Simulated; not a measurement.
# Charge state 0 of N_i (void) in SrO (Fm-3m), part 2 of 2

How does the lattice of SrO (Fm-3m) respond to N_i (void) at charge 0, and which states lie at the filling edge? The model is a cell of 54 host atoms with 1 N put in.

Plane-wave PAW DFT, r2SCAN; relaxation and single points of a defect supercell.

So far. Step 2 (Geometry, r2SCAN): Among the atoms that came to bonding distance: O20–N55 1.34 Å (from 2.23).

### 3. Single point on the relaxed structure

Level of this step: plane-wave PAW DFT, r2SCAN; single point of a neutral defect supercell on the structure relaxed with r2SCAN; PAW set soft_1.

Defect states can disperse in a cell of this size, so the energy is taken again at a 2×2×2 shifted mesh, on the relaxed structure. This run also reports how far each state near the gap is spread, and the spin density at the nuclei.

The sampling is now a 2×2×2 shifted mesh.

Input file q0_M1.point/input.yaml:

```yaml
crystal:
  checkpoint: "../q0_M1.relax.run"
  host: checkpoint
basis:
  ecutwfc: 500
  xc_grid: 2
hamiltonian:
  xc: r2scan
  pseudopotentials: { kind: paw, paw: { folder: soft_1 } }
kpoints:
  mp_grid: { grid: [2, 2, 2], shift: [0.5, 0.5, 0.5] }
magnetization:
  spin_polarized: true
  initial_magnetization: 1
  spin_locking: { lock_magnetization: hard }
scf:
  occupations: { method: fermi_dirac, width: 0.01 }
  max_iter: 80
output:
  forces: true
  eigenvalues: true
  charged_corrections:
    epsilon: 3.86
    static_epsilon: 21.43
    defect_position: [0.25, 0.25, 0.916667]
  eigenstates: { localisation: true }
  populations: true
  efg: {}
checkpoint:
  read: "../q0_M1.relax.run"
  write: "../q0_M1.point.run"
  compress: false
  write_wavefunctions: false
  write_every: 100000
```

On the command line:

```
dft run input.yaml --threads 4 --pin off --max-ram 15073MiB --backend cpu --events-out ev --progress --plain --runs-dir out
```

Numbers of over 12 decimals in the logs are rounded to 6 here.

Log:

```text
[...]
crystal.checkpoint: the structure is that of <dir>, a `relax` run, at its step 26: its result, under r2scan at a charge of 0 e; 55 atoms read, 0 with a starting moment; crystal.structure_sha256 for this input is
Sr: output.efg is read without spin–orbit coupling, which moves field gradients at and beside such atoms by some per cent and up to a factor of two; PAW files take it under magnetization.noncollinear and magnetization.spin_orbit
[...]
Crystal: 55 atoms, lattice volume = 927.516 Å³
Basis set: ecut = 500 eV, 23505 PW (Γ), exchange–correlation on 160×160×160 points (8 copies of the dense FFT grid, shifted against one another)
Bands: 274, of which v1, the nominal top of the filled ones, is band 219 counted from 1 (218 counted from 0)
Symmetry: 1 space group operations
[...]
k-points: 4 of 8 (time reversal used)
[...]
Stability of the state it starts from, as read at its close in the collinear treatment: not read, because the mixer in use, unlike msr1, does not test its closes by its own steps (another_mixer); its run was given moments
Starting moments: Σ|m| = 1 μB on 55 of 55 sites; this step starts from the density that it was given
[...]
SCF iter   1: F=—  HF=-111812.010115 eV  |F-HF|=—  |Δ(HF+E_count)|=         —  Δρ=2.61e-4 (↑2.51e-4 ↓2.61e-4)  dr2=2.61e-3  dr2_τ=3.32e-5  dr2_m=1.41e-5  M=1.000 μB ∫|m|=1.135 μB  β_m=1.20  ethr=3.37e-7  ⟨swp⟩=10.8  Hψ=22206  notcnv=0  defer=95
eigensolver tolerance schedule calibrated: the retry pair's looser diagonalisation under-reported the residual by θ = 0.43 (0.11/decade); [...]
[...]
SCF iter   2: F=—  HF=-111812.009605 eV  |F-HF|=—  |Δ(HF+E_count)|=   5.09e-4  Δρ=1.13e-4 (↑1.06e-4 ↓1.13e-4)  dr2=4.15e-4  dr2_τ=8.62e-6  dr2_m=1.82e-6  M=1.000 μB ∫|m|=1.135 μB  β_m=1.20  ethr=3.37e-7  ⟨swp⟩=2.0  Hψ=3196  notcnv=0  defer=67  κ⁻¹=1.0e0(r=1)
[...]
SCF iter   8: F=-111812.011316 eV  HF=-111812.011316 eV  |F-HF|=4.96e-9  |Δ(HF+E_count)|=   2.21e-8  Δρ=1.06e-6 (↑1.06e-6 ↓9.47e-7)  dr2=1.84e-8  dr2_τ=3.01e-10  dr2_m=2.42e-10  M=1.000 μB ∫|m|=1.135 μB  ethr=1.90e-11  ⟨swp⟩=18.9  Hψ=12978  notcnv=0
SCF 1 converged in 8 iterations: F = -111812.011316 eV  dr2 = 1.84e-8
[...]
this state was not tested for a lower state beside it, because the mixer in use, unlike msr1, does not test its closes by its own steps (another_mixer; see scf.mixing.algorithm and scf.lower_state_search)
SCF converged after 8 iterations
Magnetization: 1.0000 μB (219.0000 up, 218.0000 down)
Absolute magnetization: 1.1339 μB (∫|ρ↑−ρ↓|, with the PAW one-centre terms)
[...]
Per-site moments (μB) at R_I (Å): [(-0.00260974, 1.065379), (0.0076774, 1.058172), (-8.565620614092206e-5, 1.046946), [... 52 left out ...]
Free energy (F): -111812.011316 eV
[...]
Internal energy: -111812.011316 eV  (E = F + TS)
E sigma→0 (E₀):  -111812.011316 eV
Fermi energy:    9.524938 (↑ 10.097151, ↓ 9.524938) eV
[...]
--- Forces (eV/Å), atoms counted from 1 ---
  atom   1  Sr    -0.02376656    -0.00266392     0.00418971
  atom   2  O      0.00058246    -0.00357328    -0.00302672
  [... 2 atoms left out ...]
  atom   5  Sr     0.00548257     0.02571785     0.00800139
  [... 2 atoms left out ...]
  atom   8  O      0.00389384    -0.00182194    -0.00354697
  [... 2 atoms left out ...]
  atom  11  Sr    -0.00266047    -0.00019380     0.00222157
  [... 8 atoms left out ...]
  atom  20  O      0.00513661     0.02110744     0.00403506
  [... 2 atoms left out ...]
  atom  23  Sr    -0.00226287    -0.00348117    -0.01827382
  [... 2 atoms left out ...]
  atom  26  O      0.00310831    -0.00162202     0.00083291
  [... 3 atoms left out ...]
  atom  30  O      0.00078283    -0.00340640     0.00284140
  [... 4 atoms left out ...]
  atom  35  Sr     0.01984891    -0.00638852     0.00101916
  [... 19 atoms left out ...]
  atom  55  N     -0.00363572    -0.01577236    -0.00499235
  max |Σ_I F_I| component: 1.14e-2 eV/Å
--- PAW observables at the nuclei: V_zz in 10²¹ V/m², potentials from the cell's mean, atoms counted from 1 ---
  atom   1  Sr V_zz =    -2.246138   η = 0.4439   by run symmetry: allowed
            electrostatic potential = -5511.248834 V   contact ρ = 414134.471163 e/Å³   contact ρ_s (e/Å³): all electrons -0.083796, valence -0.078399
  [... 6 lines on atoms farther from the defect left out ...]
  atom   5  Sr V_zz =    -7.796578   η = 0.2004   by run symmetry: allowed
[...]
atom   8  O  V_zz =    -0.673407   η = 0.5640   by run symmetry: allowed
[...]
atom  11  Sr V_zz =    +0.598715   η = 0.3596   by run symmetry: allowed
[...]
atom  20  O  V_zz =   +15.659856   η = 0.6085   by run symmetry: allowed
[...]
atom  23  Sr V_zz =    +3.460701   η = 0.5484   by run symmetry: allowed
[...]
atom  26  O  V_zz =    -0.306515   η = 0.5253   by run symmetry: allowed
[...]
atom  30  O  V_zz =    +0.588149   η = 0.9140   by run symmetry: allowed
[...]
atom  35  Sr V_zz =    -2.220804   η = 0.4390   by run symmetry: allowed
[...]
atom  55  N  V_zz =   -12.539425   η = 0.4963   by run symmetry: allowed
[...]
--- Band table (eV; the first three rows and the last of 8) ---
[...]
[... further k-points left out ...]
--- Löwdin populations: 55 sites ---
  site symbol       q [e]    m [muB]
     0     Sr      8.3199    -0.0013
     1      O      7.3702     0.0067
  [... 2 atoms left out ...]
     4     Sr      8.3147     0.0062
  [... 2 atoms left out ...]
     7      O      7.3732     0.0007
  [... 2 atoms left out ...]
    10     Sr      8.3326    -0.0001
  [... 8 atoms left out ...]
    19      O      6.6717     0.2500
  [... 2 atoms left out ...]
    22     Sr      8.3156     0.0068
  [... 2 atoms left out ...]
    25      O      7.3746     0.0004
  [... 3 atoms left out ...]
    29      O      7.3734     0.0034
  [... 4 atoms left out ...]
    34     Sr      8.3200    -0.0013
  [... 19 atoms left out ...]
    54      N      5.7674     0.6938
  spilling = 0.018141 (of n_electrons = 437.000000)
```

Elapsed: 4.1 min, on 4 threads of Arm Neoverse V2, shared host; peak memory 6.5 GiB; 15 min of CPU time.

Under r2SCAN at a 2×2×2 shifted mesh the largest force component on this structure is 0.03 eV/Å.

From eigenstates.tsv, first k-point; energies on the run's zero. The participation number counts the atoms that a state is spread over, of 55; bands count from 0.

```tsv
spin	band	energy (eV)	occupation	participation	largest share on	share
down	212	7.439	1.00	24.6	O34	0.08
down	213	7.451	1.00	19.8	O8	0.09
down	214	7.454	1.00	22.8	O24	0.08
down	215	7.523	1.00	24.0	O40	0.06
down	216	7.532	1.00	21.7	O24	0.07
down	217	8.815	1.00	2.9	N55	0.53
down	218	10.198	0.00	2.9	N55	0.54
down	219	11.882	0.00	49.6	Sr5	0.03
down	220	11.961	0.00	44.5	Sr15	0.03
down	221	11.994	0.00	48.8	Sr39	0.03
down	222	12.383	0.00	49.5	Sr49	0.03
up	213	7.449	1.00	19.9	O8	0.09
up	214	7.452	1.00	22.4	O24	0.08
up	215	7.522	1.00	23.9	O40	0.06
up	216	7.529	1.00	21.4	O14	0.06
up	217	8.041	1.00	3.7	N55	0.43
up	218	8.487	1.00	3.0	N55	0.52
up	219	11.876	0.00	49.7	Sr5	0.03
up	220	11.951	0.00	47.2	Sr15	0.03
up	221	11.969	0.00	49.1	Sr39	0.03
up	222	12.368	0.00	49.8	Sr49	0.03
up	223	12.432	0.00	50.1	Sr41	0.03
```

Under r2SCAN at the first k-point of a 2×2×2 shifted mesh, the highest filled state is spin down, spread over 3 of 55 atoms, and the lowest empty one, 1.38 eV above it, is spin down, spread over 3 of 55 atoms.

Löwdin populations of the atoms near the centre, and their excess over far atoms of the same element, which can also hold differences between inequivalent host sites (the log counts sites from 0):

```tsv
atom	distance from the centre (Å)	electrons	excess
N55	1.74	5.767	-
Sr1	2.20	8.320	-0.010
Sr11	2.26	8.333	0.003
O26	2.27	7.375	-0.003
Sr23	2.30	8.316	-0.014
O30	2.30	7.373	-0.004
O8	2.31	7.373	-0.004
Sr5	2.38	8.315	-0.015
```

The largest moments in the atoms' spheres: N55 0.32, O20 0.17, Sr23 0.02, Sr5 0.01, O12 0.01, O48 0.01 μB.

Isotropic hyperfine couplings from the contact spin densities (Fermi contact term with core polarisation, no dipolar part), the largest:

```tsv
atom	isotope	distance from the centre (Å)	contact spin density (e/Å³)	A (MHz)
O20	17O	2.79	0.399	-35.8
N55	14N	1.74	0.662	31.7
Sr23	87Sr	2.30	0.840	-24.2
Sr5	87Sr	2.38	0.613	-17.7
Sr31	87Sr	4.50	0.279	-8.0
O48	17O	4.30	0.0389	-3.5
O12	17O	4.38	0.0388	-3.5
Sr35	87Sr	4.19	-0.0839	2.4
Sr1	87Sr	2.20	-0.0838	2.4
O52	17O	6.71	0.0189	-1.7
```

From the caveats of place-levels on the r2SCAN run of this state at a 2×2×2 shifted mesh, each cut to its opening words:

- charge 0 (1 μB): its displacements don't fall off away from the defect: farther atoms stand 0.038 Å off the host's places
- charge 0 (1 μB): flagged: stability check not made

### 4. What came out

| Property | Result |
| --- | --- |
| charge | 0 |
| total moment | 1.00 μB, locked in the input |
| energy gained in the first finished relaxation of this state as set up | 4.43 eV, from the start as set up |
| largest displacement from the places given at the start | 1.75 Å |
| neighbours of N55 | O 1.34, Sr 2.32, Sr 2.47, Sr 2.60, Sr 2.60, Sr 3.06, O 3.12 Å |
| highest filled state at the first k-point | spin down, spread over 3 of 55 atoms |
| lowest empty state at the first k-point | 1.38 eV above it, spin down, spread over 3 of 55 atoms |
| largest contact hyperfine coupling | -36 MHz (17O, O20) |

At charge 0 the cell relaxes by 4.43 eV from its start (a figure that depends in part on that start) in its first finished relaxation; after the last one (r2SCAN) atoms stand up to 1.75 Å from the places given at the start; at the first k-point the highest filled state is spread over 3 of 55 atoms and the lowest empty one lies 1.38 eV above it. place-levels (r2SCAN) holds charge 0 at 1 μB, and puts (+1/0) at 1.24 eV and (0/−1) at 1.82 eV above the valence top, with a gap of 3.80 eV. The energy fell by 4.429 eV from the randomly displaced start; against the sites as typed, N55 ends farthest off, by 1.75 Å, once the mean shift is taken out. N55 ends 1.74 Å from where it was put, so the defect's name tells the start alone. Limits: r2SCAN makes the gap too small and tends to spread out bound carriers.

[Logs are printed without paths, hosts, clocks, repeated set-up lines and the standing remarks that a program may print on its own settings, such as how far it seeks lower states.]

[Hosts, paths, dates, database ids (printed as entryN), source tags and the programs' standing remarks are cut or masked in the printed files.]

[A defect's name tells the site on which it was built; relaxed atoms can leave that site.]

[For some hosts the program warned that the k-mesh of the response run may be too coarse for force constants and the static dielectric constant; such warnings are not shown here.]
